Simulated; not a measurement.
## KNiF3: exchange against the Hubbard U, a fit and a prediction

How does one exchange coupling of KNiF3 follow the Hubbard U? One row of the series is withheld as a test of the fit.

Calculated with an electronic-structure code; PBEsol with U = 6 eV on Ni d; plane-wave spin-polarised DFT, collinear, PAW, exchange couplings from one run's states; PAW set soft_1.

The database entry behind the starting cell differs from later determinations by our own check (about 0.35 % short), so it need not match the best structure at ambient conditions.

**1. The starting structure**

It takes space group Pm-3m (No. 221, cubic). The conventional cell has a = 4.000 Å, b = 4.000 Å, c = 4.000 Å, α = 90.00°, β = 90.00°, γ = 90.00°. K has 12 F at 2.83 Å nearest. Nearest to Ni lie 6 F at 2.00 Å. Nearest to F lie 2 Ni at 2.00 Å and 4 K at 2.83 Å. Farther neighbours and most contacts between anions are not listed.

Coordinates:

```cif
data_structure
_symmetry_space_group_name_H-M 'P 1'
_symmetry_Int_Tables_number 1
_cell_length_a 8.0000
_cell_length_b 5.6569
_cell_length_c 5.6569
_cell_angle_alpha 60.000
_cell_angle_beta 45.000
_cell_angle_gamma 45.000
_cell_volume 128.00
loop_
_atom_site_label
_atom_site_type_symbol
_atom_site_fract_x
_atom_site_fract_y
_atom_site_fract_z
_atom_site_occupancy
K1 K 0.00000 0.00000 0.00000 1
K2 K 0.50000 0.00000 0.00000 1
Ni3 Ni 0.75000 0.50000 0.50000 1
Ni4 Ni 0.25000 0.50000 0.50000 1
F5 F 0.00000 0.50000 0.00000 1
F6 F 0.50000 0.50000 0.00000 1
F7 F 0.50000 0.50000 0.50000 1
F8 F 0.00000 0.50000 0.50000 1
F9 F 0.00000 0.00000 0.50000 1
F10 F 0.50000 0.00000 0.50000 1
```

**2. The reference run**

input.yaml reads:

```yaml
crystal:
  lattice:
    - [8.0, 0.0, 0.0]
    - [4.0, 4.0, 0.0]
    - [4.0, 0.0, 4.0]
  atoms:
    - { symbol: K, position: [0.0, 0.0, 0.0] }
    - { symbol: K, position: [0.5, 0.0, 0.0] }
    - { symbol: Ni, position: [0.75, 0.5, 0.5], spin: 1.7 }
    - { symbol: Ni, position: [0.25, 0.5, 0.5], spin: -1.7 }
    - { symbol: F, position: [0.0, 0.5, 0.0] }
    - { symbol: F, position: [0.5, 0.5, 0.0] }
    - { symbol: F, position: [0.5, 0.5, 0.5] }
    - { symbol: F, position: [0.0, 0.5, 0.5] }
    - { symbol: F, position: [0.0, 0.0, 0.5] }
    - { symbol: F, position: [0.5, 0.0, 0.5] }
magnetization:
  spin_polarized: true
kpoints:
  mp_grid: { grid: [4, 8, 8] }
  band_path:
    path:
      - [0.0, 0.0, 0.0]
      - [0.0, 0.5, 0.0]
      - [0.25, 0.625, 0.25]
      - [0.75, 0.75, 0.375]
      - [0.0, 0.0, 0.0]
      - [0.5, 0.5, 0.5]
      - [0.5, 0.75, 0.25]
    npoints: 11
hamiltonian:
  xc: pbesol
  hubbard:
    sites: [{ species: Ni, l: d, u_eff: 6.0, starting_ns: occupation_matrices }]
    projectors: ortho-atomic
  pseudopotentials: { kind: paw, paw: { folder: soft_1 }, xc_functional: pbe }
scf:
  occupations: { method: fermi_dirac, width: 0.05 }
  lower_state_search: "off"
output:
  write_bands: true
  eigenstates:
    nscf_kmesh: { grid: [4, 8, 8] }
    top_band: c96
    exchange_couplings: { magnetic: [{ species: Ni }] }
checkpoint:
  read: ground.run
```

Launch:

```sh
$ dft run input.yaml --threads 4 --pin off --max-ram 8192MiB --backend cpu --events-out ev --progress --plain --runs-dir out
```

Numbers of over 12 decimals in the logs are rounded to 6 here.

The log of the run:

```text
[...]
k-point 0 ↑: bands = [... 44 lower, 3.6630, 3.7767, 3.7767, 3.7767, 9.7028, 9.7028, 10.0562, 13.8159, ... 8 higher]
  k-point 1 ↑: bands = [... 44 lower, 3.7502, 3.7535, 3.7644, 3.7644, 9.6111, 9.7030, 10.3617, 13.9238, ... 8 higher]
  k-point 2 ↑: bands = [... 44 lower, 3.6616, 3.6995, 3.7888, 3.7888, 9.4007, 9.7036, 11.1903, 14.0346, ... 8 higher]
  k-point 18 ↓: bands = [... 44 lower, 3.6621, 3.6621, 3.9982, 3.9982, 9.5016, 9.5016, 12.5107, 12.6121, ... 8 higher]
Occupation matrices written to <dir>
[key lines of the parts left out:]
SCF converged after 11 iterations
Magnetization: 0.0000 μB (48.0000 up, 48.0000 down)
Free energy (F): -19447.833923 eV
Fermi energy:    6.618986 eV
```

Wall time 1.8 min (4 threads of Intel Xeon Platinum 8488C (Sapphire Rapids), shared host); peak memory 2.1 GiB; 6.8 min of CPU time.

The state is antiferromagnetic, the couplings are taken by the formula for constrained moments, and E = −Σ J_ij e_i·e_j over ordered pairs of unit vectors. The series follows the Ni–Ni pairs at 4.00 Å that are the strongest in this run. The other runs read the same saved state with another U_eff and converge it again.

**3. The series**

| U (eV) | J (meV) | mean-field temperature (K) | largest moment (μB) | cheapest rotation on the mesh | gap |
| --- | --- | --- | --- | --- | --- |
| 0 | -15.2 | 716 | 1.50 | not negative | open |
| 3 | ? | ? | ? | ? | ? |
| 4.5 | -7.53 | 343 | 1.69 | not negative | open |
| 6 | -5.874 | 267 | 1.72 | not negative | open |
| 7.5 | -4.558 | 206 | 1.75 | not negative | open |
| 9 | -3.524 | 159 | 1.77 | not negative | open |

The cheapest rotation is the lowest energy of a small turn of the moments; a negative one marks a state that is not the lowest by its couplings. Wanted: J at U = 3 eV.

**4. The fit**

As a first guess: antiferromagnetic exchange by virtual hops, direct or through an anion, goes as t²/(U + Δ) in its simplest form, with a hopping t and an offset Δ that U does not change. Then 1/|J| is a straight line in U: 1/|J| = a + b U.

| x = U | y = 1/\|J\| | x − x̄ | y − ȳ | fit |
| --- | --- | --- | --- | --- |
| 0 | 0.06579 | -5.4 | -0.109 | 0.04878 |
| 4.5 | 0.1328 | -0.900 | -0.0416 | 0.1535 |
| 6 | 0.1702 | 0.600 | -0.00416 | 0.1884 |
| 7.5 | 0.2194 | 2.10 | 0.0450 | 0.2233 |
| 9 | 0.2838 | 3.60 | 0.109 | 0.2581 |

With x̄ = 5.4 and ȳ = 0.1744, least squares gives b = Σ(x − x̄)(y − ȳ)/Σ(x − x̄)² = 0.02326 and a = ȳ − b x̄ = 0.04878. At x = 3 the line gives y = 0.1186, so J = -8.43 meV.

**5. Outcome**

| Property | Result |
| --- | --- |
| J predicted by the fit | -8.43 meV |
| J of the withheld run | -9.60 meV |
| mean-field temperature of the withheld run | 440 K |
| largest moment of the withheld run | 1.65 μB |
| its cheapest rotation and gap | not negative, open |

**Reading.** The fit predicts -8.43 meV, and the withheld run gave -9.60 meV: a miss of 12 %. The line holds the rows used within 35 % of J, so this law does not describe the series. No offset Δ is read from this fit. A straight line in J itself holds these rows as well or better (within 27 %), so the series does not single out the hopping form.

**Limits.** Temperatures are mean-field values for classical spins, which lie above the model's own transition. Against total energies, these couplings put the other orders at 22 meV («antiferro q=(0,1/2,1/2) +−», self-consistent 22), 45 meV («antiferro q=(0,0,1/2) +−», self-consistent 47) and 70 meV («ferro +», self-consistent 73) a magnetic atom above «antiferro q=(1/2,1/2,1/2) +−» (free energies at a smearing of 0.05 eV; pairs out to 11.3 Å, the last 1 Å of which moves the sums by up to 1.0e-4 meV; q in fractions of the reciprocal vectors of the smallest cell). The cell is a database entry; whether it is the phase that this substance takes at low temperature was not checked, so the results belong to this structure alone. The program's own search for lower states was off in the run that this rests on.

[Logs and program files are shortened in this print: banners, set-up blocks, solver, clock and traceback lines can be left out without a mark of their own.]

[Logs are printed without paths, hosts, clocks, repeated set-up lines and the standing remarks that a program may print on its own settings, such as how far it seeks lower states.]

[Hosts, paths, dates, database ids (printed as entryN), source tags and the programs' standing remarks are cut or masked in the printed files.]

[Where a cell is said to come from a database of computed structures, the database is the Materials Project.]
